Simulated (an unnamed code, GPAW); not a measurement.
# Angle-resolved view of the (111) face of CoSi2 (9-atom slab)

Wanted: the bands by layer, the work function or ionisation potential, and valence spectra of the (111) face of CoSi2 (9-atom slab).

Method: DFT, PBE, plane-wave PAW, default files, scalar-relativistic, in the unnamed code and GPAW 26.7.0.

The database entry behind the starting cell differs from later determinations by our own check (0.1 to 0.3 % short, probably kX units), so it need not match the best structure at ambient conditions.

## 1. Starting point

Symmetry: Fm-3m, No. 225, cubic system. The conventional cell has a = 5.356 Å, b = 5.356 Å, c = 5.356 Å, α = 90.00°, β = 90.00°, γ = 90.00°. Co has 8 Si at 2.32 Å nearest. Nearest to Si lie 4 Co at 2.32 Å. Farther neighbours are not listed.

## 2. The crystal that the slab is cut from

The crystal itself, as given and without relaxation, is the reference for what the surface changes.

input.yaml reads:

```yaml
crystal:
  lattice:
    - [0.0, 2.678, 2.678]
    - [2.678, 0.0, 2.678]
    - [2.678, 2.678, 0.0]
  atoms:
    - { symbol: Co, position: [0.0, 0.0, 0.0], spin: 2.0 }
    - { symbol: Si, position: [0.75, 0.75, 0.75] }
    - { symbol: Si, position: [0.25, 0.25, 0.25] }
magnetization:
  spin_polarized: true
kpoints:
  mp_grid: { grid: [12, 12, 12] }
scf:
  occupations: { method: fermi_dirac, width: 0.05 }
  n_extra_bands: 12
hamiltonian:
  xc: pbe
  pseudopotentials: { kind: paw }
output:
  forces: true
  stress: true
  dos:
    projected: true
    de: 0.05
    e_range: [-30, 12]
    nscf_kmesh: { grid: [18, 18, 18] }
```

Launch:

```console
> dft run input.yaml --threads 8 --pin off --max-ram 24576MiB --backend cpu --events-out ev --progress --plain --runs-dir out
```

Numbers of over 12 decimals in the logs are rounded to 6 here.

Log:

```text
scf.n_extra_bands = 12 over 13 filled bands (N_el = 25.0): the run solves 25 bands
Engine: dft, aarch64-unknown-linux-gnu
Pseudopotentials: kind: paw
Pseudopotential: Co, paw, valence charge 17, recommended cutoff 420 eV (normal), Co.paw
Pseudopotential: Si, paw, valence charge 4, recommended cutoff 420 eV (normal), Si.paw
Functional definition: PBE
  parameter kappa = 0.804
  parameter beta = 0.066725
  exchange = pbe_x(kappa = kappa, mu = beta*pi^2/3)
  correlation = pbe_c(beta = beta)
Crystal: 3 atoms, lattice volume = 38.412 Å³
Basis set: ecut = 420 eV, 749 PW (Γ), exchange–correlation on 54×54×54 points (8 copies of the dense FFT grid, shifted against one another)
Bands: 25, of which v1, the nominal top of the filled ones, is band 13 counted from 1 (12 counted from 0)
Symmetry: 48 space group operations
Space group: Fm-3m (ITA 225), of the structure as read, at distance tolerance 3.4e-5 Å
Magnetic group: BNS 225.116 (UNI 1618), of the structure as read, at distance tolerance 3.4e-5 Å
k-points: 72 of 1728
Non-local potential: Co, projectors of the file, l = 0: 3, l = 1: 2, l = 2: 3, l = 3: 1
Non-local potential: Si, projectors of the file, l = 0: 2, l = 1: 2, l = 2: 2
PAW form: soft (Blöchl's): semilocal exchange-correlation on the pseudo side does not see the compensation charge
PAW one-centre angular grid: Co, 590 points (default); XC on 64 Gauss nodes
PAW one-centre angular grid: Si, 110 points (default); XC on 64 Gauss nodes
Initial density: superposition of atomic densities (chi_scale 0.1, normalization cell)
Starting moments: Σ|m| = 2 μB on 1 of 3 sites
Initial wavefunctions: pseudopotential atomic-orbital guess
Functional: x = pbe(κ = 0.804, μ = 0.219515), c = pbe(β = 0.066725)
SCF iter   1: F=—  HF=-6398.535910 eV  |F-HF|=—  |Δ(HF+E_count)|=         —  Δρ=1.68e-1 (↑1.68e-1 ↓9.26e-2)  dr2=1.98e0  dr2_m=5.65e0  M=0.232 μB ∫|m|=0.336 μB  β_m=0.30  ethr=3.10e-3  ⟨swp⟩=5.6  Hψ=16833  notcnv=0  defer=66
Mixer restart at iter 1: flushing history
preconditioner: auto → Kerker (q_TF=auto, 2.540 Å⁻¹)  [metal: Δε(μ)=0.021 eV  Ē_g=13.473 eV  σ=0.050 eV  W_gap=0.10  n_scr=14 (ndim 8)  ℏωp=24.7 eV  f_vac=0.000  D(μ)=1.40/eV (n_scr^D=14)]
spin=Collinear: Kerker preconditioning applied to the charge; magnetization (m = ρ↑ − ρ↓) channel mixes plain (no charge-response kernel on spin).
SCF iter   2: F=—  HF=-6397.641647 eV  |F-HF|=—  |Δ(HF+E_count)|=   8.94e-1  Δρ=1.11e-1 (↑8.40e-2 ↓1.11e-1)  dr2=1.12e0  dr2_m=3.20e0  M=0.150 μB ∫|m|=0.238 μB  β_m=0.56  ethr=3.10e-3  ⟨swp⟩=2.5  Hψ=6987  notcnv=0  defer=781
SCF iter   3: F=—  HF=-6399.084448 eV  |F-HF|=—  |Δ(HF+E_count)|=    1.44e0  Δρ=5.04e-2 (↑5.04e-2 ↓4.70e-2)  dr2=4.53e-1  dr2_m=7.64e-1  M=0.053 μB ∫|m|=0.102 μB  β_m=0.78  ethr=3.10e-3  ⟨swp⟩=2.4  Hψ=5768  notcnv=0  defer=793
SCF iter   4: F=—  HF=-6399.240070 eV  |F-HF|=—  |Δ(HF+E_count)|=   1.56e-1  Δρ=1.85e-2 (↑1.85e-2 ↓1.43e-2)  dr2=4.24e-1  dr2_m=1.72e-3  M=-0.004 μB ∫|m|=0.004 μB  β_m=0.76  ethr=1.81e-3  ⟨swp⟩=2.9  Hψ=6971  notcnv=0  defer=804
SCF iter   5: F=—  HF=-6399.167908 eV  |F-HF|=—  |Δ(HF+E_count)|=   7.22e-2  Δρ=1.01e-2 (↑1.01e-2 ↓9.50e-3)  dr2=7.98e-2  dr2_m=3.67e-5  M=0.000 μB ∫|m|=0.002 μB  β_m=0.88  ethr=1.70e-3  ⟨swp⟩=2.2  Hψ=4955  notcnv=0  defer=804
SCF iter   6: F=—  HF=-6399.178970 eV  |F-HF|=—  |Δ(HF+E_count)|=   1.11e-2  Δρ=3.31e-3 (↑2.03e-3 ↓3.31e-3)  dr2=6.62e-3  dr2_m=2.05e-4  M=-0.002 μB ∫|m|=0.003 μB  β_m=0.94  ethr=3.19e-4  ⟨swp⟩=2.0  Hψ=5712  notcnv=0  defer=796
SCF iter   7: F=—  HF=-6399.180111 eV  |F-HF|=—  |Δ(HF+E_count)|=   1.14e-3  Δρ=8.80e-4 (↑8.80e-4 ↓8.70e-4)  dr2=9.48e-4  dr2_m=4.08e-7  M=-0.000 μB ∫|m|=0.001 μB  β_m=0.97  ethr=2.65e-5  ⟨swp⟩=2.1  Hψ=6352  notcnv=0  defer=796
SCF iter   8: F=—  HF=-6399.180134 eV  |F-HF|=—  |Δ(HF+E_count)|=   2.33e-5  Δρ=2.70e-4 (↑2.70e-4 ↓2.63e-4)  dr2=7.64e-5  dr2_m=9.77e-8  M=-0.000 μB ∫|m|=0.000 μB  β_m=0.98  ethr=3.79e-6  ⟨swp⟩=1.7  Hψ=4331  notcnv=0  defer=796
SCF iter   9: F=—  HF=-6399.180137 eV  |F-HF|=—  |Δ(HF+E_count)|=   3.20e-6  Δρ=5.00e-5 (↑4.58e-5 ↓5.00e-5)  dr2=3.56e-6  dr2_m=2.94e-8  M=-0.000 μB ∫|m|=0.000 μB  β_m=0.99  ethr=3.05e-7  ⟨swp⟩=1.4  Hψ=3757  notcnv=0  defer=796
SCF iter  10: F=—  HF=-6399.180139 eV  |F-HF|=—  |Δ(HF+E_count)|=   1.57e-6  Δρ=2.03e-5 (↑2.03e-5 ↓1.75e-5)  dr2=6.48e-7  dr2_m=2.03e-9  M=-0.000 μB ∫|m|=0.000 μB  β_m=0.99  ethr=1.43e-8  ⟨swp⟩=2.4  Hψ=4459  notcnv=0  defer=796
SCF iter  11: F=—  HF=-6399.180139 eV  |F-HF|=—  |Δ(HF+E_count)|=   7.58e-8  Δρ=2.45e-6 (↑2.39e-6 ↓2.45e-6)  dr2=1.04e-8  dr2_m=6.39e-11  M=-0.000 μB ∫|m|=0.000 μB  β_m=1.00  ethr=2.59e-9  ⟨swp⟩=2.1  Hψ=3998  notcnv=0  defer=796
SCF iter  12: F=-6399.180139 eV  HF=-6399.180139 eV  |F-HF|=4.58e-9  |Δ(HF+E_count)|=   6.51e-9  Δρ=2.27e-6 (↑2.23e-6 ↓2.27e-6)  dr2=5.79e-9  dr2_m=2.11e-12  M=-0.000 μB ∫|m|=0.000 μB  ethr=4.18e-11  ⟨swp⟩=7.3  Hψ=17262  notcnv=0
SCF 1 converged in 12 iterations: F = -6399.180139 eV  dr2 = 5.79e-9
  greatest PAW one-centre occupation: 1.000 electrons in one spin orbital (limit 2), on the Co atom at site 0 (counted from 0), in its partial waves of l = 0
WARN: the starting moments were not kept: the SCF closed with an absolute magnetisation of 9.0e-7 μB, where they sum to 2 μB in size (1 site). That is at most 0.1 of that sum. Measured as dr2_m measures the in/out step, that magnetisation stands 2.0e-13 eV from none, at or under the dr2_threshold of 1.0e-7 eV: it is no larger than a step whose dr2_m would equal this threshold. The system may hold no moment; this SCF  [...]
NSCF: frozen V_eff on 195 k-points
SCF converged after 12 iterations
Magnetization: -0.0000 μB (12.5000 up, 12.5000 down)
Absolute magnetization: 0.0000 μB (∫|ρ↑−ρ↓|, with the PAW one-centre terms)
Spin contamination: 0.0000 ħ² per cell (⟨S²⟩ above its minimum at these occupations)
Per-site moments (μB) at R_I (Å): [(-3.5839134569612834e-7, 0.956677), (1.520266632166125e-8, 0.956677), (1.5202666382637704e-8, 0.956677)]
Free energy (F): -6399.180139 eV
Harris-Foulkes:  -6399.180139 eV  (|F-HF|=4.58e-9)
Internal energy: -6399.172344 eV  (E = F + TS)
E sigma→0 (E₀):  -6399.176242 eV
Entropy (-TS):   -0.007795 eV (-2.598 meV/atom)
Fermi energy:    12.865540 eV
--- Per-component energies (eV) ---
  E_band       = -284.185373
  E_kinetic    = 547.540629
  E_local      = -4096.065945  (includes V_loc(G=0)·N_el)
  E_nonlocal   = 501.200626
  E_hartree    = 1782.172480
  E_xc         = -274.108305
  E_vxc        = -305.267277  (∫ρ·V_xc dr)
  E_paw        = -2541.425545  (= ΣΔE_a)
  E_vpaw       = -495.944553  (= ΣTr[D̂ρ^β])
  E_aug_tail   = 0.000153  (compensation charges beyond the density's cutoff)
  E_ewald      = -2318.486437
  E_smearing   = -0.007795  (= −TS)
  E_closure    = 0.000000  (closes the sum)
  Σ components = -6399.180139   (vs F -6399.180139, Δ=0.00e0)
--- Forces (eV/Å), atoms counted from 1 ---
  atom   1  Co    -0.00000000     0.00000000     0.00000000
  atom   2  Si    -0.00000000     0.00000000     0.00000000
  atom   3  Si    -0.00000000     0.00000000    -0.00000000
  max |Σ_I F_I| component: 7.40e-17 eV/Å
--- Stress (GPa, compression-positive) ---
        0.382855       0.000000       0.000000
       -0.000000       0.382855      -0.000000
       -0.000000      -0.000000       0.382855
  P = ⅓ Tr σ = 0.3829 GPa (3.829 kbar)
--- Band table (eV; the first three rows and the last of 144) ---
  k-point 0 ↑: bands = [... 9 lower, 10.9783, 13.6404, 16.3085, 16.3085, 16.3085, 16.3187, 16.3187, 16.3187, ... 8 higher]
  k-point 1 ↑: bands = [... 9 lower, 10.9462, 13.7261, 14.8930, 15.5632, 15.5632, 17.0850, 17.0850, 17.8350, ... 8 higher]
  k-point 2 ↑: bands = [... 9 lower, 10.8758, 13.0590, 14.6720, 14.8287, 14.8287, 17.2196, 17.2196, 17.9133, ... 8 higher]
  k-point 71 ↓: bands = [... 9 lower, 10.5864, 10.9354, 11.4349, 12.2096, 16.5221, 16.5221, 18.7130, 19.4938, ... 8 higher]
```

Elapsed: 4 s, on 8 threads of Arm Neoverse V2, shared host; peak memory 0.43 GiB; 24 s of CPU time.

In the SCF lines HF is the Harris–Foulkes energy and dr2 the Hartree energy of the density residual, in eV; the loop may stop once dr2 is under the threshold and the program's other checks hold. Hψ counts applications of the Hamiltonian.

This step gave:

```yaml
free_energy: -6399.1801 eV
energy_at_zero_smearing: -6399.1762 eV
smearing_term_ts: 0.007795 eV
fermi_energy: 12.87 eV
symmetry_operations: 48
pressure: 0.3829 GPa
zero_of_energy: Fermi level
share_of_occupied_states_in_no_projected_shell: 0.0201 of the occupied states in the window
dos_at_the_fermi_level: 1.043 states/eV/cell
```

Recipe: projected DOS times atomic cross section and asymmetry factor (linear light, 54.7° from the polarisation), occupied states only, Fermi edge at 300 K, a Lorentzian width of 0.05 eV growing by 0 eV per eV of binding energy, and a resolution of 0.1 eV. Curves are cut 10 eV under the photon energy, above any shell that the free atom's threshold puts out of reach, or at the lower edge of the window: 11.2 eV at 21.2 eV, 14.6 eV at 40.8 eV, 14.6 eV at 900 eV, 14.6 eV at 1486.7 eV and 14.6 eV at 5414.7 eV. Matrix elements of the solid and inelastic losses aren't modelled, nor non-dipole terms, which matter above 3 keV.

Share of each shell in the spectrum's area (%), by photon energy:

| shell | 21.2 eV | 40.8 eV | 900 eV | 1486.7 eV | 5414.7 eV |
| --- | --- | --- | --- | --- | --- |
| Co 4s | 0.3 | 0.3 | 1.7 | 3.3 | 13.4 |
| Co 3d | 83.6 | 88.9 | 78.3 | 67.7 | 27.3 |
| Si 3s | 4.1 | 4.1 | 12.5 | 20.9 | 52.6 |
| Si 3p | 11.5 | 6.7 | 7.1 | 7.6 | 5.8 |

The starting moments died away, so the state found is non-magnetic. At the Fermi level the DOS is 1.04 states/eV a cell, and on the broadened curves Co 3d holds 43 % of the total there.

## 3. Relaxing the atoms

System of this step: CoSi2. The cell holds 9 atoms: 6 Si and 3 Co. Its edges and angles: a = 3.787 Å, b = 3.787 Å, c = 20.731 Å, α = 90.0°, β = 90.0°, γ = 60.0°. It derives from CoSi2. How the cell was made: stoichiometric; both faces alike. Regions: L1, 1 atom (1 Si); L2, 1 atom (1 Co); L3, 1 atom (1 Si); mid, 3 atoms (2 Si and 1 Co); rest, 3 atoms (2 Si and 1 Co). Vacuum lies along c.

Levels and vacuum steps follow bond lengths, so the atoms are relaxed first. 3 atoms are held to stand for the bulk.

input.yaml reads:

```yaml
crystal:
  lattice:
    - [3.78726392, 0.0, 0.0]
    - [1.89363196, 3.2798667656, 0.0]
    - [0.0, 0.0, 20.7307201044]
  atoms:
    - { symbol: Si, position: [0.666666667, 0.666666667, 0.686455658] }
    - { symbol: Co, position: [1.0, 0.0, 0.649164526], spin: 2.0 }
    - { symbol: Si, position: [0.333333333, 0.333333333, 0.611873395] }
    - { symbol: Si, position: [1.0, 0.0, 0.537291132] }
    - { symbol: Co, position: [0.333333333, 0.333333333, 0.5], spin: 2.0 }
    - { symbol: Si, position: [0.666666667, 0.666666667, 0.462708868] }
    - { symbol: Si, position: [0.333333333, 0.333333333, 0.388126605] }
    - { symbol: Co, position: [0.666666667, 0.666666667, 0.350835474], spin: 2.0 }
    - { symbol: Si, position: [1.0, 0.0, 0.313544342] }
magnetization:
  spin_polarized: true
kpoints:
  mp_grid: { grid: [12, 12, 1] }
scf:
  occupations: { method: fermi_dirac, width: 0.05 }
  n_extra_bands: 9
hamiltonian:
  xc: pbe
  pseudopotentials: { kind: paw }
output:
  forces: true
  write_potential: true
  volumetric_format: []
relax:
  f_tol: 0.03
  max_steps: 45
  constraints: [{ sites: [3, 4, 5] }]
```

Log:

```text
Warning: the band count 47 (scf.n_extra_bands) hosts the net moment |M| = 6.0000 μB (N_el = 75) but caps the reachable moment at 2·n_bands − N_el = 19.0000 μB, below the 50 bands that the automatic rule leaves for it — a moment growing past the seed, or the majority channel's smearing tail, pins there with fewer empty majority states than that count leaves; raise or omit scf.n_extra_bands unless the cap is intended
[...]
Crystal: 9 atoms, lattice volume = 257.511 Å³
Basis set: ecut = 420 eV, 5073 PW (Γ), exchange–correlation on 54×54×288 points (8 copies of the dense FFT grid, shifted against one another)
Bands: 47, of which v1, the nominal top of the filled ones, is band 38 counted from 1 (37 counted from 0)
Symmetry: 12 space group operations
[...]
k-points: 19 of 144
[...]
Starting moments: Σ|m| = 6 μB on 3 of 9 sites
[...]
SCF iter   1: F=—  HF=-19188.307790 eV  |F-HF|=—  |Δ(HF+E_count)|=         —  Δρ=5.01e-2 (↑5.01e-2 ↓3.00e-2)  dr2=7.52e0  dr2_m=3.01e0  M=2.546 μB ∫|m|=4.442 μB  β_m=0.30  ethr=3.10e-3  ⟨swp⟩=12.4  Hψ=10174  notcnv=0
[...]
spin=Collinear: LDOS preconditioning applied to the charge; magnetization (m = ρ↑ − ρ↓) channel mixes plain (no charge-response kernel on spin).
SCF iter   2: F=—  HF=-19190.104691 eV  |F-HF|=—  |Δ(HF+E_count)|=    1.80e0  Δρ=3.99e-2 (↑3.99e-2 ↓2.57e-2)  dr2=2.54e0  dr2_m=2.24e0  M=2.415 μB ∫|m|=3.940 μB  β_m=0.65  ethr=3.10e-3  ⟨swp⟩=3.1  Hψ=2745  notcnv=0  defer=85
[...]
SCF iter  14: F=-19195.148132 eV  HF=-19195.148132 eV  |F-HF|=6.06e-8  |Δ(HF+E_count)|=   1.71e-7  Δρ=3.65e-6 (↑3.65e-6 ↓2.98e-6)  dr2=7.79e-8  dr2_m=2.44e-9  M=0.000 μB ∫|m|=0.000 μB  ethr=2.80e-10  ⟨swp⟩=8.4  Hψ=14200  notcnv=0
[...]
SCF 1 converged in 14 iterations: F = -19195.148132 eV  dr2 = 7.79e-8
[...]
relax step   1: F+E_penalty+E_count = -19195.14813152 eV  Δ(F+E_penalty+E_count) = +0.000e0 eV  max|allowed force component| = 5.191e-1 eV/Å  Δτ_max = 0.0000 Å  (14 SCF iters, dr2 threshold 2.25e-5 eV, accepted)
[...]
Starting moments: Σ|m| = 6 μB on 3 of 9 sites; this step starts from the density that it was given
[...]
iter 1 solved again at ethr=6.05e-6 eV; its pass at ethr=3.10e-3 eV (dr2=4.54e-3 eV) is discarded
[...]
SCF iter   6: F=-19195.187882 eV  HF=-19195.187891 eV  |F-HF|=8.80e-6  |Δ(HF+E_count)|=   3.49e-6  Δρ=3.40e-5 (↑3.40e-5 ↓3.32e-5)  dr2=9.79e-6  dr2_m=1.08e-8  M=0.000 μB ∫|m|=0.000 μB  ethr=9.03e-9  ⟨swp⟩=10.4  Hψ=15544  notcnv=0
the starting moments were not kept: the SCF closed with an absolute magnetisation of 8.6e-5 μB, where they sum to 6 μB in size (3 sites). That is at most 0.1 of that sum. Measured as dr2_m measures the in/out step, that magnetisation stands 2.3e-9 eV from none, at or under the dr2_threshold of 1.7e-5 eV: it is no larger than a step whose dr2_m would equal this threshold.
SCF 2 converged in 6 iterations: F = -19195.187882 eV  dr2 = 9.79e-6
relax step   2: F+E_penalty+E_count = -19195.18788172 eV  Δ(F+E_penalty+E_count) = -3.975e-2 eV  max|allowed force component| = 2.516e-1 eV/Å  Δτ_max = 0.0497 Å  (6 SCF iters, dr2 threshold 1.68e-5 eV, accepted)
SCF iter   1: F=—  HF=-19195.200037 eV  |F-HF|=—  |Δ(HF+E_count)|=         —  Δρ=9.22e-4 (↑9.22e-4 ↓7.69e-4)  dr2=3.77e-3  dr2_m=9.47e-4  M=0.001 μB ∫|m|=0.002 μB  β_m=0.65  ethr=5.91e-5  ⟨swp⟩=4.5  Hψ=4762  notcnv=0  defer=100
[...]
SCF iter   7: F=-19195.200138 eV  HF=-19195.200138 eV  |F-HF|=5.52e-8  |Δ(HF+E_count)|=   8.33e-8  Δρ=6.30e-6 (↑6.06e-6 ↓6.30e-6)  dr2=3.34e-7  dr2_m=2.90e-10  M=0.000 μB ∫|m|=0.000 μB  ethr=3.92e-9  ⟨swp⟩=10.0  Hψ=14545  notcnv=0
[...]
SCF 3 converged in 7 iterations: F = -19195.200138 eV  dr2 = 3.34e-7
relax step   3: F+E_penalty+E_count = -19195.20013751 eV  Δ(F+E_penalty+E_count) = -1.226e-2 eV  max|allowed force component| = 6.539e-3 eV/Å  Δτ_max = 0.0452 Å  (7 SCF iters, dr2 threshold 3.96e-6 eV, accepted)
[...]
SCF iter   3: F=-19195.200138 eV  HF=-19195.200138 eV  |F-HF|=3.14e-8  |Δ(HF+E_count)|=   6.90e-8  Δρ=1.72e-6 (↑1.69e-6 ↓1.72e-6)  dr2=3.15e-8  dr2_m=3.43e-11  M=0.000 μB ∫|m|=0.000 μB  ethr=4.98e-11  ⟨swp⟩=7.9  Hψ=12717  notcnv=0
[...]
SCF 4 converged in 3 iterations: F = -19195.200138 eV  dr2 = 3.15e-8
relax step   4: F+E_penalty+E_count = -19195.20013775 eV  Δ(F+E_penalty+E_count) = -2.418e-7 eV  max|allowed force component| = 6.549e-3 eV/Å  Δτ_max = 0.0000 Å  (3 SCF iters, accepted)
NSCF: frozen V_eff on 19 k-points
the band table was solved once a step of the walk had ended and its energy, with any forces and stress, was formed, with the checks that follow a solve (11121 applications of the Hamiltonian). They found nothing against the state; the energy, forces and stress were not computed again (output.eigenvalues in the input reference)
WARN: The output density's exchange-correlation potential varies sharply where the density is thin. Do not read a vacuum level from v_tot or v_xc, or from such a field of the output density. On a cell that repeats whose density bears no net charge and no dipole along the vacuum's axis use v_es (v_loc + v_h of the components); under efield.dipole_correction with no amplitude use v_es + v_field, which holds any externa [...]
SCF converged after 3 iterations
Magnetization: 0.0000 μB (37.5000 up, 37.5000 down)
Absolute magnetization: 0.0000 μB (∫|ρ↑−ρ↓|, with the PAW one-centre terms)
[...]
Per-site moments (μB) at R_I (Å): [(-4.97279216132881e-7, 0.943677), (3.8691408020986257e-7, 0.943677), (-7.841095692642554e-8, 0.955097), (-1.518622346068159e-7, 0.956677), (2.2235401465388473e-6, 0.955097), (-1.5186223456360309e-7, 0.956677), (-7.841095745764009e-8, 0.955097), (3.869140797548475e-7, 0.943677), (-4.972792154718467e-7, 0.943677)]
Free energy (F): -19195.200138 eV
[...]
Internal energy: -19195.139009 eV  (E = F + TS)
E sigma→0 (E₀):  -19195.169573 eV
Entropy (-TS):   -0.061129 eV (-6.792 meV/atom)
Fermi energy:    2.907121 eV
[...]
--- Forces (eV/Å), atoms counted from 1 ---
  atom   1  Si     0.00000000    -0.00000000    -0.00654884
  atom   2  Co     0.00000000    -0.00000000     0.00598773
  atom   3  Si     0.00000000    -0.00000000     0.00060300
  atom   4  Si     0.00000000     0.00000000     0.24091000
  atom   5  Co     0.00000000     0.00000000     0.00000000
  atom   6  Si    -0.00000000    -0.00000000    -0.24091000
  atom   7  Si     0.00000000     0.00000000    -0.00060300
  atom   8  Co     0.00000000     0.00000000    -0.00598773
  atom   9  Si    -0.00000000     0.00000000     0.00654884
  max |Σ_I F_I| component: 6.42e-17 eV/Å
--- Band table (eV; the first three rows and the last of 38) ---
  k-point 0 ↑: bands = [... 34 lower, 3.2958, 4.6631, 4.6631, 4.7619, 5.5299, 5.6799, 5.7447, 5.8822, ... 5 higher]
  k-point 1 ↑: bands = [... 34 lower, 3.1269, 3.8940, 4.3536, 4.9826, 5.0876, 5.4440, 5.5773, 5.6863, ... 5 higher]
  k-point 2 ↑: bands = [... 34 lower, 2.7579, 3.1525, 3.7475, 3.7692, 4.7497, 4.8265, 5.2677, 5.5534, ... 5 higher]
  k-point 18 ↓: bands = [... 34 lower, 1.7129, 1.7470, 2.3512, 3.1196, 3.1196, 3.8737, 3.8737, 5.9620, ... 5 higher]
--- Relaxed structure (4 steps of the walk, 4 accepted, 0 SCFs on fresh bases) ---
  F+E_penalty+E_count = -19195.20013775 eV   max|allowed force component| = 6.549e-3 eV/Å
  atoms:
    - { symbol: Si, position: [0.666667, 0.666667, 0.681874] }
    - { symbol: Co, position: [1.000000, 0, 0.649427] }
    - { symbol: Si, position: [0.333333, 0.333333, 0.611689] }
    - { symbol: Si, position: [1.000000, 0.0, 0.537291132] }
    - { symbol: Co, position: [0.333333, 0.333333, 0.500000] }
    - { symbol: Si, position: [0.666667, 0.666667, 0.462708868] }
    - { symbol: Si, position: [0.333333, 0.333333, 0.388311] }
    - { symbol: Co, position: [0.666667, 0.666667, 0.350573] }
    - { symbol: Si, position: [1.000000, 0, 0.318126] }
```

The job ended after 19 s (8 threads; peak memory 1.1 GiB).

Relaxation path:

| step | energy less that of the first step (eV) | largest force component (eV/Å) |
| --- | --- | --- |
| 1 | 0.0000 | 0.5191 |
| 2 | -0.0397 | 0.2516 |
| 3 | -0.0520 | 0.0065 |
| 4 | -0.0520 | 0.0065 |

The run keeps the 12 symmetry operations that it works with, so distortions that break them were not tested.

The atoms that moved most (Å):

| atom | dx | dy | dz | length |
| --- | --- | --- | --- | --- |
| Si1 | 0.000 | 0.000 | -0.095 | 0.095 |
| Si9 | 0.000 | 0.000 | 0.095 | 0.095 |
| Co8 | 0.000 | 0.000 | -0.005 | 0.005 |
| Co2 | 0.000 | 0.000 | 0.005 | 0.005 |

Numbers from this step:

```
free energy               : -19195.2001 eV
energy at zero smearing   : -19195.1696 eV
smearing term TS          : 0.06113 eV
Fermi energy              : 2.907 eV
symmetry operations       : 12
work function, upper face : 5.111 eV
work function, lower face : 5.111 eV
```

The relaxation ends 5.8 meV an atom lower, with a largest force component of 0.0065 eV/Å on the free atoms. The starting moments have collapsed: the run ends non-magnetic.

[end of part 1 of 3]

[Logs are printed without paths, hosts, clocks, repeated set-up lines and the standing remarks that a program may print on its own settings, such as how far it seeks lower states.]

[Hosts, paths, dates, database ids (printed as entryN), source tags and the programs' standing remarks are cut or masked in the printed files.]

[Maps of the electrostatic potential energy from the unnamed code leave out the sawtooth potential of an applied field or a dipole correction, so their vacuum need not be flat; work functions include it.]
